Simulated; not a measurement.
## Charge state 0 of Mn_Al in AlP (F-43m)

Wanted: the geometry of Mn_Al at charge 0 in AlP (F-43m), and the states that it brings. We take a cell of 64 host atoms with 1 Al taken out and 1 Mn put in.

Main program and level: unnamed code; plane-wave PAW DFT, HSE06; relaxation and single points of a defect supercell.

In doubt: the hybrid run may have settled on a false gap or state, so the values of those runs are not to be relied on; a hybrid run on one k-point, which bears on gaps, levels and energies.

## Step 1: Starting point

The cell holds 64 atoms: 31 Al, 32 P and 1 Mn. Cell: a = 10.940 Å, b = 10.940 Å, c = 10.940 Å, α = 90.0°, β = 90.0°, γ = 90.0°. It derives from AlP (space group F-43m). Nearest the centre at fractional (0.500, 0.500, 0.500): Mn57 at 0.00 Å, P8 at 2.37 Å, P46 at 2.37 Å, P31 at 2.37 Å, P53 at 2.37 Å, Al34 at 3.87 Å, Al19 at 3.87 Å, Al12 at 3.87 Å.

Screening for the image-charge correction: ε∞ = 8.28, ε0 = 10.40, computed on the host (DFPT, PBEsol, on the LDA cell), and a cell off the functional's own equilibrium shifts the ionic part.

The cell's shortest repeat is 10.9 Å.

The total moment is held at 4 μB.

## Step 2: Relaxation, HSE06

Each atom starts 0.05 Å or so off its site in a random direction: a symmetric start keeps its symmetry, and would miss off-centre moves and Jahn–Teller distortions. Forces are taken at the zone centre alone. The moment is locked at 4 μB to get this spin state; other moments, where tried, are runs of their own.

The input, q0_M4.relax_smeared/input.yaml:

```yaml
crystal:
  lattice:
    - [10.94, 0.0, 0.0]
    - [0.0, 0.0, -10.94]
    - [0.0, 10.94, 0.0]
  atoms:
    - { symbol: Al, position: [0.0, 0.0, 0.0] }
    - { symbol: Al, position: [0.0, 0.25, 0.25] }
    - { symbol: Al, position: [0.25, 0.0, 0.25] }
    - { symbol: Al, position: [0.25, 0.25, 0.0] }
    - { symbol: P, position: [0.125, 0.125, 0.375] }
    - { symbol: P, position: [0.125, 0.375, 0.125] }
    - { symbol: P, position: [0.375, 0.125, 0.125] }
    - { symbol: P, position: [0.375, 0.375, 0.375] }
    - { symbol: Al, position: [0.0, 0.0, 0.5] }
    - { symbol: Al, position: [0.0, 0.25, 0.75] }
    - { symbol: Al, position: [0.25, 0.0, 0.75] }
    - { symbol: Al, position: [0.25, 0.25, 0.5] }
    - { symbol: P, position: [0.125, 0.125, 0.875] }
    - { symbol: P, position: [0.125, 0.375, 0.625] }
    - { symbol: P, position: [0.375, 0.125, 0.625] }
    - { symbol: P, position: [0.375, 0.375, 0.875] }
    - { symbol: Al, position: [0.0, 0.5, 0.0] }
    - { symbol: Al, position: [0.0, 0.75, 0.25] }
    - { symbol: Al, position: [0.25, 0.5, 0.25] }
    - { symbol: Al, position: [0.25, 0.75, 0.0] }
    - { symbol: P, position: [0.125, 0.625, 0.375] }
    - { symbol: P, position: [0.125, 0.875, 0.125] }
    - { symbol: P, position: [0.375, 0.625, 0.125] }
    - { symbol: P, position: [0.375, 0.875, 0.375] }
    - { symbol: Al, position: [0.0, 0.5, 0.5] }
    - { symbol: Al, position: [0.0, 0.75, 0.75] }
    - { symbol: Al, position: [0.25, 0.5, 0.75] }
    - { symbol: Al, position: [0.25, 0.75, 0.5] }
    - { symbol: P, position: [0.125, 0.625, 0.875] }
    - { symbol: P, position: [0.125, 0.875, 0.625] }
    - { symbol: P, position: [0.375, 0.625, 0.625] }
    - { symbol: P, position: [0.375, 0.875, 0.875] }
    - { symbol: Al, position: [0.5, 0.0, 0.0] }
    - { symbol: Al, position: [0.5, 0.25, 0.25] }
    - { symbol: Al, position: [0.75, 0.0, 0.25] }
    - { symbol: Al, position: [0.75, 0.25, 0.0] }
    - { symbol: P, position: [0.625, 0.125, 0.375] }
    - { symbol: P, position: [0.625, 0.375, 0.125] }
    - { symbol: P, position: [0.875, 0.125, 0.125] }
    - { symbol: P, position: [0.875, 0.375, 0.375] }
    - { symbol: Al, position: [0.5, 0.0, 0.5] }
    - { symbol: Al, position: [0.5, 0.25, 0.75] }
    - { symbol: Al, position: [0.75, 0.0, 0.75] }
    - { symbol: Al, position: [0.75, 0.25, 0.5] }
    - { symbol: P, position: [0.625, 0.125, 0.875] }
    - { symbol: P, position: [0.625, 0.375, 0.625] }
    - { symbol: P, position: [0.875, 0.125, 0.625] }
    - { symbol: P, position: [0.875, 0.375, 0.875] }
    - { symbol: Al, position: [0.5, 0.5, 0.0] }
    - { symbol: Al, position: [0.5, 0.75, 0.25] }
    - { symbol: Al, position: [0.75, 0.5, 0.25] }
    - { symbol: Al, position: [0.75, 0.75, 0.0] }
    - { symbol: P, position: [0.625, 0.625, 0.375] }
    - { symbol: P, position: [0.625, 0.875, 0.125] }
    - { symbol: P, position: [0.875, 0.625, 0.125] }
    - { symbol: P, position: [0.875, 0.875, 0.375] }
    - { symbol: Mn, position: [0.5, 0.5, 0.5], spin: 4.0 }
    - { symbol: Al, position: [0.5, 0.75, 0.75] }
    - { symbol: Al, position: [0.75, 0.5, 0.75] }
    - { symbol: Al, position: [0.75, 0.75, 0.5] }
    - { symbol: P, position: [0.625, 0.625, 0.875] }
    - { symbol: P, position: [0.625, 0.875, 0.625] }
    - { symbol: P, position: [0.875, 0.625, 0.625] }
    - { symbol: P, position: [0.875, 0.875, 0.875] }
  host:
    repeats: [2, 2, 2]
    atoms:
      - { symbol: Al, position: [0.0, 0.0, 0.0] }
      - { symbol: Al, position: [0.0, 0.5, 0.5] }
      # ... 6 more atoms of the perfect host
basis:
  ecutwfc: 420
  xc_grid: 2
hamiltonian:
  xc: hse06
kpoints:
  mp_grid: { grid: [1, 1, 1] }
magnetization:
  spin_polarized: true
  initial_magnetization: 4
  spin_locking: { lock_magnetization: hard }
scf:
  occupations: { method: fermi_dirac, width: 0.01 }
  max_iter: 60
output:
  forces: true
  charged_corrections:
    epsilon: 8.28
    static_epsilon: 10.4
    defect_position: [0.5, 0.5, 0.5]
relax:
  f_tol: 0.01
  max_steps: 80
  random_displacement: { amplitude: 0.05, seed: 9217 }
checkpoint:
  write: "../q0_M4.relax_smeared.run"
  compress: false
  write_wavefunctions: true
  write_every: 100000
```

Command:

```bash
> dft run input.yaml --threads 4 --pin off --max-ram 11304MiB --backend cpu --events-out ev --progress --plain --runs-dir out
```

Numbers of over 12 decimals in the logs are rounded to 6 here.

Log:

```text
[... repeated set-up lines and file paths are left out, and long positions are rounded to six places ...]
exact exchange: scf.exx.singularity resolves to wigner_seitz, which cuts the screened interaction at the faces of the exchange supercell's Wigner-Seitz cell, so that each pair interacts once, at the shortest of its separations (the periodic images that this [...]
Engine: dft, aarch64-unknown-linux-gnu
Pseudopotentials: kind: paw
Pseudopotential: Al, paw, valence charge 3, recommended cutoff 420 eV (normal), Al.paw
Pseudopotential: P, paw, valence charge 5, recommended cutoff 420 eV (normal), P.paw
Pseudopotential: Mn, paw, valence charge 15, recommended cutoff 420 eV (normal), Mn.paw
Functional definition: HSE06
  parameter a = 0.25
  parameter omega = 0.11/bohr
  exchange = pbe_x - a*pbe_x_sr(omega) + a*exact_x_sr(omega)
  correlation = pbe_c
Crystal: 64 atoms, lattice volume = 1309.339 Å³
Basis set: ecut = 420 eV, 25677 PW (Γ), exchange–correlation on 150×150×150 points (8 copies of the dense FFT grid, shifted against one another)
Bands: 200, of which v1, the nominal top of the filled ones, is band 134 counted from 1 (133 counted from 0)
Symmetry: 1 space group operations
k-points: 1
Non-local potential: Al, projectors of the file, l = 0: 2, l = 1: 2, l = 2: 1
Non-local potential: P, projectors of the file, l = 0: 2, l = 1: 2, l = 2: 2
Non-local potential: Mn, projectors of the file, l = 0: 3, l = 1: 2, l = 2: 3, l = 3: 1
PAW form: soft (Blöchl's): semilocal exchange-correlation on the pseudo side does not see the compensation charge
PAW frozen core: Al, regenerated for the run's functional, and the local potential with it (the file was generated under x = pbe(κ = 0.804, μ = 0.219515), c = pbe(β = 0.066725))
PAW frozen core: P, regenerated for the run's functional, and the local potential with it (the file was generated under x = pbe(κ = 0.804, μ = 0.219515), c = pbe(β = 0.066725))
PAW frozen core: Mn, regenerated for the run's functional, and the local potential with it (the file was generated under x = pbe(κ = 0.804, μ = 0.219515), c = pbe(β = 0.066725))
PAW one-centre angular grid: Al, 110 points (default); XC on 64 Gauss nodes
PAW one-centre angular grid: P, 110 points (default); XC on 64 Gauss nodes
PAW one-centre angular grid: Mn, 590 points (default); XC on 64 Gauss nodes
Initial density: superposition of atomic densities (chi_scale 0.1, normalization cell)
Starting moments: Σ|m| = 4 μB on 1 of 64 sites
Initial wavefunctions: pseudopotential atomic-orbital guess
Functional: x = pbe(κ = 0.804, μ = 0.219515), c = pbe(β = 0.066725), warm-up for x = pbe(κ = 0.804, μ = 0.219515) + 0.25 (exact − pbe) at short range (hse, ω = 0.207870 Å⁻¹), c = pbe(β = 0.066725); [...]
iter 1 solved again at ethr=1.58e-2 eV; its pass at ethr=1.00e-1 eV (dr2=4.23e1 eV) is discarded
SCF iter   1: F=—  HF=-44788.494183 eV  |F-HF|=—  |Δ(HF+E_count)|=         —  Δρ=2.43e-2 (↑2.40e-2 ↓2.43e-2)  dr2=4.24e1  dr2_m=1.26e-1  M=4.000 μB ∫|m|=4.400 μB  β_m=0.30  ethr=1.58e-2  ⟨swp⟩=3.5  Hψ=2311  notcnv=0
preconditioner: auto → none  [insulator: Δε(μ)=0.032 eV  Ē_g=8.739 eV  σ=0.010 eV  W_gap=0.67  n_scr=202 (ndim 8)  ℏωp=16.5 eV  f_vac=0.000  D(μ)=27.86/eV (n_scr^D=170)]
SCF iter   2: F=—  HF=-44779.036767 eV  |F-HF|=—  |Δ(HF+E_count)|=    9.46e0  Δρ=1.48e-2 (↑1.48e-2 ↓1.48e-2)  dr2=1.22e1  dr2_m=8.03e-2  M=4.000 μB ∫|m|=4.421 μB  β_m=0.46  ethr=1.58e-2  ⟨swp⟩=2.0  Hψ=800  notcnv=0
spin=Collinear: Kerker preconditioning applied to the charge; magnetization (m = ρ↑ − ρ↓) channel mixes plain (no charge-response kernel on spin).
SCF iter   3: F=—  HF=-44777.561986 eV  |F-HF|=—  |Δ(HF+E_count)|=    1.47e0  Δρ=7.19e-3 (↑6.46e-3 ↓7.19e-3)  dr2=2.34e0  dr2_m=1.34e-2  M=4.000 μB ∫|m|=4.527 μB  β_m=0.61  ethr=4.56e-3  ⟨swp⟩=8.0  Hψ=1151  notcnv=0  defer=12
SCF iter   4: F=—  HF=-44777.606338 eV  |F-HF|=—  |Δ(HF+E_count)|=   4.44e-2  Δρ=1.05e-2 (↑1.05e-2 ↓5.54e-3)  dr2=4.02e0  dr2_m=1.00e-1  M=4.000 μB ∫|m|=4.459 μB  β_m=0.54  ethr=8.74e-4  ⟨swp⟩=12.5  Hψ=1113  notcnv=0  defer=9
iter 5 solved again at ethr=8.30e-5 eV; its pass at ethr=8.74e-4 eV (dr2=2.22e-1 eV) is discarded
SCF iter   5: F=—  HF=-44777.296456 eV  |F-HF|=—  |Δ(HF+E_count)|=   3.10e-1  Δρ=1.61e-3 (↑1.61e-3 ↓1.56e-3)  dr2=2.18e-1  dr2_m=1.54e-3  M=4.000 μB ∫|m|=4.530 μB  β_m=0.56  ethr=8.30e-5  ⟨swp⟩=5.0  Hψ=1770  notcnv=0  defer=18
SCF iter   6: F=—  HF=-44777.278039 eV  |F-HF|=—  |Δ(HF+E_count)|=   1.84e-2  Δρ=7.81e-4 (↑7.81e-4 ↓4.67e-4)  dr2=4.73e-2  dr2_m=1.84e-3  M=4.000 μB ∫|m|=4.545 μB  β_m=0.78  ethr=8.14e-5  ⟨swp⟩=6.0  Hψ=860  notcnv=0  defer=10
SCF iter   7: F=—  HF=-44777.285561 eV  |F-HF|=—  |Δ(HF+E_count)|=   7.52e-3  Δρ=5.28e-4 (↑5.28e-4 ↓4.15e-4)  dr2=2.78e-2  dr2_m=3.14e-4  M=4.000 μB ∫|m|=4.592 μB  β_m=0.77  ethr=1.76e-5  ⟨swp⟩=10.0  Hψ=1450  notcnv=0  defer=12
SCF iter   8: F=—  HF=-44777.280015 eV  |F-HF|=—  |Δ(HF+E_count)|=   5.55e-3  Δρ=2.98e-4 (↑2.98e-4 ↓1.34e-4)  dr2=4.05e-3  dr2_m=2.17e-4  M=4.000 μB ∫|m|=4.624 μB  β_m=0.88  ethr=1.04e-5  ⟨swp⟩=8.5  Hψ=1040  notcnv=0  defer=13
SCF iter   9: F=—  HF=-44777.280028 eV  |F-HF|=—  |Δ(HF+E_count)|=   1.36e-5  Δρ=1.35e-4 (↑1.35e-4 ↓6.76e-5)  dr2=5.63e-4  dr2_m=5.72e-5  M=4.000 μB ∫|m|=4.635 μB  β_m=0.94  ethr=1.51e-6  ⟨swp⟩=6.0  Hψ=1136  notcnv=0  defer=17
SCF iter  10: F=—  HF=-44777.280006 eV  |F-HF|=—  |Δ(HF+E_count)|=   2.22e-5  Δρ=6.81e-5 (↑6.81e-5 ↓2.29e-5)  dr2=9.25e-5  dr2_m=1.39e-5  M=4.000 μB ∫|m|=4.637 μB  β_m=0.91  ethr=2.10e-7  ⟨swp⟩=5.0  Hψ=810  notcnv=0  defer=4
SCF iter  11: F=—  HF=-44777.280010 eV  |F-HF|=—  |Δ(HF+E_count)|=   4.17e-6  Δρ=2.83e-5 (↑2.83e-5 ↓1.26e-5)  dr2=2.89e-5  dr2_m=3.01e-6  M=4.000 μB ∫|m|=4.639 μB  β_m=0.95  ethr=3.45e-8  ⟨swp⟩=5.0  Hψ=852  notcnv=0  defer=2
SCF iter  12: F=—  HF=-44777.280009 eV  |F-HF|=—  |Δ(HF+E_count)|=   1.59e-6  Δρ=1.56e-5 (↑1.56e-5 ↓9.30e-6)  dr2=1.20e-5  dr2_m=6.35e-7  M=4.000 μB ∫|m|=4.639 μB  β_m=0.97  ethr=1.08e-8  ⟨swp⟩=4.0  Hψ=710  notcnv=0  defer=2
SCF iter  13: F=—  HF=-44777.280009 eV  |F-HF|=—  |Δ(HF+E_count)|=   5.30e-8  Δρ=1.28e-5 (↑1.28e-5 ↓8.34e-6)  dr2=7.16e-6  dr2_m=1.28e-7  M=4.000 μB ∫|m|=4.639 μB  β_m=0.78  ethr=4.48e-9  ⟨swp⟩=4.5  Hψ=746  notcnv=0  defer=2
SCF iter  14: F=—  HF=-44777.280008 eV  |F-HF|=—  |Δ(HF+E_count)|=   4.50e-7  Δρ=7.33e-6 (↑7.33e-6 ↓2.05e-6)  dr2=1.21e-6  dr2_m=1.51e-7  M=4.000 μB ∫|m|=4.639 μB  β_m=0.85  ethr=2.67e-9  ⟨swp⟩=4.5  Hψ=699  notcnv=0  defer=2
[...]
SCF iter   9: F=—  HF=-44809.990191 eV  |F-HF|=—  |Δ(HF+E_count)|=  9.02e-10  Δρ=8.53e-8 (↑8.53e-8 ↓8.25e-8)  dr2=4.94e-10  dr2_m=6.40e-11  M=4.000 μB ∫|m|=5.420 μB  β_m=0.52  ethr=6.61e-12 (applied; sched 1.00e-12)  ⟨swp⟩=6.0  Hψ=713  notcnv=0
SCF iter  10: F=—  HF=-44809.990191 eV  |F-HF|=—  |Δ(HF+E_count)|=  2.84e-10  Δρ=3.80e-8 (↑3.80e-8 ↓3.52e-8)  dr2=5.10e-11  dr2_m=1.25e-11  M=4.000 μB ∫|m|=5.420 μB  β_m=0.67  ethr=6.12e-12 (applied; sched 1.00e-12)  ⟨swp⟩=2.5  Hψ=669  notcnv=0
SCF iter  11: F=-44809.990191 eV  HF=-44809.990191 eV  |F-HF|=4.37e-11  |Δ(HF+E_count)|=  7.28e-11  Δρ=2.29e-8 (↑2.29e-8 ↓1.93e-8)  dr2=4.19e-11  dr2_m=3.10e-12  M=4.000 μB ∫|m|=5.420 μB  ethr=6.48e-12 (applied; sched 1.00e-12)  ⟨swp⟩=5.5  Hψ=702  notcnv=0
SCF 22 converged in 11 iterations: F = -44809.990191 eV  dr2 = 4.19e-11
  Residual-converged pass: ⟨swp⟩=5.0  Hψ=1208  notcnv=0  max |occ|·‖R‖ = 8.0e-9 eV (tolerance 1.0e-8 eV)  dr2=5.80e-11  dr2_m=3.44e-12  dr2_onsite=2.34e-12  max |Δocc| = 9.3e-20
hybrid outer 3: dexx = +5.663e-6 eV, tail = 5.65e-8 eV, Δε = 8.83e-4 eV (about 1.59e-4 eV left of the loop's levels), ΔF = 3.70e-3 eV/Å (tail 4.82e-2)
SCF iter   1: F=—  HF=-44809.990191 eV  |F-HF|=—  |Δ(HF+E_count)|=         —  Δρ=6.25e-7 (↑6.25e-7 ↓7.08e-8)  dr2=1.81e-8  dr2_m=1.35e-9  M=4.000 μB ∫|m|=5.420 μB  β_m=0.30  ethr=4.99e-11  ⟨swp⟩=13.5  Hψ=1389  notcnv=0
SCF iter   2: F=—  HF=-44809.990191 eV  |F-HF|=—  |Δ(HF+E_count)|=   1.20e-8  Δρ=8.97e-7 (↑8.97e-7 ↓1.60e-7)  dr2=1.60e-8  dr2_m=2.97e-9  M=4.000 μB ∫|m|=5.420 μB  β_m=0.65  ethr=6.59e-12 (applied; sched 3.40e-12)  ⟨swp⟩=3.5  Hψ=717  notcnv=0
SCF iter   3: F=—  HF=-44809.990191 eV  |F-HF|=—  |Δ(HF+E_count)|=   5.60e-9  Δρ=4.69e-7 (↑4.69e-7 ↓2.89e-7)  dr2=5.52e-9  dr2_m=1.17e-9  M=4.000 μB ∫|m|=5.420 μB  β_m=0.73  ethr=7.50e-12 (applied; sched 3.40e-12)  ⟨swp⟩=5.0  Hψ=839  notcnv=0
SCF iter   4: F=—  HF=-44809.990191 eV  |F-HF|=—  |Δ(HF+E_count)|=   5.57e-9  Δρ=5.75e-7 (↑5.75e-7 ↓1.39e-7)  dr2=2.36e-8  dr2_m=1.24e-9  M=4.000 μB ∫|m|=5.420 μB  β_m=0.68  ethr=6.84e-12 (applied; sched 1.70e-12)  ⟨swp⟩=3.0  Hψ=749  notcnv=0  recentre
SCF iter   5: F=—  HF=-44809.990191 eV  |F-HF|=—  |Δ(HF+E_count)|=   6.23e-9  Δρ=2.43e-7 (↑2.43e-7 ↓1.40e-7)  dr2=5.08e-9  dr2_m=2.52e-10  M=4.000 μB ∫|m|=5.420 μB  β_m=0.56  ethr=8.48e-12 (applied; sched 1.70e-12)  ⟨swp⟩=5.0  Hψ=943  notcnv=0
SCF iter   6: F=—  HF=-44809.990191 eV  |F-HF|=—  |Δ(HF+E_count)|=  1.38e-10  Δρ=1.36e-7 (↑1.36e-7 ↓8.86e-8)  dr2=8.88e-10  dr2_m=7.98e-11  M=4.000 μB ∫|m|=5.420 μB  β_m=0.50  ethr=6.35e-12 (applied; sched 1.70e-12)  ⟨swp⟩=3.0  Hψ=716  notcnv=0
SCF iter   7: F=-44809.990191 eV  HF=-44809.990191 eV  |F-HF|=1.38e-10  |Δ(HF+E_count)|=  2.91e-11  Δρ=7.12e-8 (↑7.12e-8 ↓5.12e-8)  dr2=2.00e-10  dr2_m=2.92e-11  M=4.000 μB ∫|m|=5.420 μB  ethr=6.63e-12 (applied; sched 1.00e-12)  ⟨swp⟩=6.5  Hψ=718  notcnv=0
SCF 23 converged in 7 iterations: F = -44809.990191 eV  dr2 = 2.00e-10
  Residual-converged pass: ⟨swp⟩=4.0  Hψ=875  notcnv=0  max |occ|·‖R‖ = 1.9e-7 eV (tolerance 2.2e-7 eV)  dr2=2.23e-10  dr2_m=3.40e-11  dr2_onsite=1.58e-11  max |Δocc| = 4.4e-21
hybrid outer 4: dexx = +1.452e-7 eV, tail = 1.23e-9 eV, Δε = 9.70e-5 eV (about 1.63e-5 eV left of the loop's levels), ΔF = 6.42e-4 eV/Å (tail 1.22e-4)
this state was not tested for a lower state beside it, because the functional holds exact exchange (a hybrid, or Hartree-Fock), whose exchange loop this test does not read (fock_operator); [...]
relax step   6: F+E_penalty+E_count = -44809.99019123 eV  Δ(F+E_penalty+E_count) = -2.242e-4 eV  max|allowed force component| = 8.039e-3 eV/Å  Δτ_max = 0.0039 Å  (25 SCF iters, accepted)
hybrid SCF converged: 4 outer / 25 inner (+0 warm-up), last move |dexx| = 1.45e-7 eV, tail = 1.23e-9 eV
Magnetization: 4.0000 μB (136.0000 up, 132.0000 down)
Absolute magnetization: 5.4256 μB (∫|ρ↑−ρ↓|, with the PAW one-centre terms)
Spin contamination: 0.6054 ħ² per cell (⟨S²⟩ above its minimum at these occupations)
Per-site moments (μB) at R_I (Å): [(-0.000134676, 0.976656), (-0.000102062, 0.975581), (-7.827368195744188e-5, 0.975642), [... 61 left out ...]
Free energy (F): -44809.990191 eV
Harris-Foulkes:  -44809.990191 eV  (|F-HF|=1.38e-10)
Internal energy: -44809.990191 eV  (E = F + TS)
E sigma→0 (E₀):  -44809.990191 eV
Fermi energy:    5.141865 (↑ 5.141865, ↓ 5.713822) eV
--- Per-component energies (eV) ---
  E_band       = -494.565584
  E_kinetic    = 3290.168114
  E_local      = -6372.358399  (includes V_loc(G=0)·N_el)
  E_nonlocal   = 1640.789366
  E_hartree    = 2444.704019
  E_xc         = -2713.895328
  E_vxc        = -2445.032557  (∫ρ·V_xc dr)
  E_exx        = -442.529770  (= α·E_x^exact, valence–valence)
  E_paw        = -34211.263185  (= ΣΔE_a)
  E_vpaw       = -612.480078  (= ΣTr[D̂ρ^β])
  E_aug_tail   = 0.000026  (compensation charges beyond the density's cutoff)
  E_ewald      = -8441.597315
  E_core_change = -4.007720  (= ΣΔE_core)
  E_smearing   = -0.000000  (= −TS)
  E_closure    = 0.000001  (closes the sum)
  Σ components = -44809.990191   (vs F -44809.990191, Δ=0.00e0)
--- Forces (eV/Å), atoms counted from 1 ---
  atom   1  Al    -0.00110342    -0.00168170     0.00071610
  atom   2  Al    -0.00061125    -0.00115328     0.00126743
  [... 5 atoms left out ...]
  atom   8  P     -0.00091442     0.00803836     0.00603536
  [... 3 atoms left out ...]
  atom  12  Al    -0.00010785    -0.00116411     0.00223932
  [... 6 atoms left out ...]
  atom  19  Al     0.00252478     0.00096361    -0.00800625
  [... 11 atoms left out ...]
  atom  31  P     -0.00359021    -0.00163315     0.00373392
  [... 2 atoms left out ...]
  atom  34  Al     0.00589626    -0.00127437     0.00215894
  [... 7 atoms left out ...]
  atom  42  Al     0.00049848     0.00173712     0.00009566
  [... 1 atom left out ...]
  atom  44  Al     0.00150683    -0.00115592     0.00142690
  [... 1 atom left out ...]
  atom  46  P     -0.00520755    -0.00182365     0.00691688
  [... 6 atoms left out ...]
  atom  53  P     -0.00321551     0.00521493     0.00205262
  [... 3 atoms left out ...]
  atom  57  Mn     0.00481029    -0.00114977    -0.00616769
  [... 7 atoms left out ...]
  max |Σ_I F_I| component: 2.19e-5 eV/Å
--- Band table (eV) ---
  k-point 0 ↑: bands = ["-81.9828", "-49.3506", "-49.3322", "-49.3272", [... 173 left out ...] "9.8847", "10.1363", "10.1364", "10.1485"]
  k-point 0 ↓: bands = ["-76.3453", "-43.3288", "-43.3177", "-43.1110", [... 173 left out ...] "10.1443", "10.1581", "10.1584", "10.1604"]
  guard bands above this table: 19 of the run's 200 bands. The solve was not asked for them (output.publish_guard_bands: true or output.eigenvalues: true publishes all)
--- Relaxed structure (6 steps of the walk, 5 accepted, 0 SCFs on fresh bases) ---
  F+E_penalty+E_count = -44809.99019123 eV   max|allowed force component| = 8.039e-3 eV/Å
  atoms:
    - { symbol: Al, position: [-0.000270, -0.000376, 0.000164] }
    - { symbol: Al, position: [-6.7916085745584e-5, 0.249457, 0.249072] }
    [... 5 atoms left out ...]
    - { symbol: P, position: [0.369879, 0.370070, 0.376187] }
    [... 3 atoms left out ...]
    - { symbol: Al, position: [0.246766, 0.246673, 0.499940] }
    [... 6 atoms left out ...]
    - { symbol: Al, position: [0.249358, 0.498773, 0.251828] }
    [... 11 atoms left out ...]
    - { symbol: P, position: [0.370571, 0.630112, 0.623337] }
    [... 2 atoms left out ...]
    - { symbol: Al, position: [0.498791, 0.249434, 0.251956] }
    [... 7 atoms left out ...]
    - { symbol: Al, position: [0.500138, 0.249887, 0.747847] }
    [... 1 atom left out ...]
    - { symbol: Al, position: [0.752775, 0.246465, 0.499851] }
    [... 1 atom left out ...]
    - { symbol: P, position: [0.630216, 0.370581, 0.623477] }
    [... 6 atoms left out ...]
    - { symbol: P, position: [0.629580, 0.629640, 0.377161] }
    [... 3 atoms left out ...]
    - { symbol: Mn, position: [0.499377, 0.499190, 0.500104] }
    [... 7 atoms left out ...]
```

It took 30 min on 4 threads of Arm Neoverse V1, shared host; peak memory 3.2 GiB; 1.9 h of CPU time.

(Part 1 of 2 ends here.)

[Logs are printed without paths, hosts, clocks, repeated set-up lines and the standing remarks that a program may print on its own settings, such as how far it seeks lower states.]

[Hosts, paths, dates, database ids (printed as entryN), source tags and the programs' standing remarks are cut or masked in the printed files.]

[A defect's name tells the site on which it was built; relaxed atoms can leave that site.]

[For some hosts the program warned that the k-mesh of the response run may be too coarse for force constants and the static dielectric constant; such warnings are not shown here.]
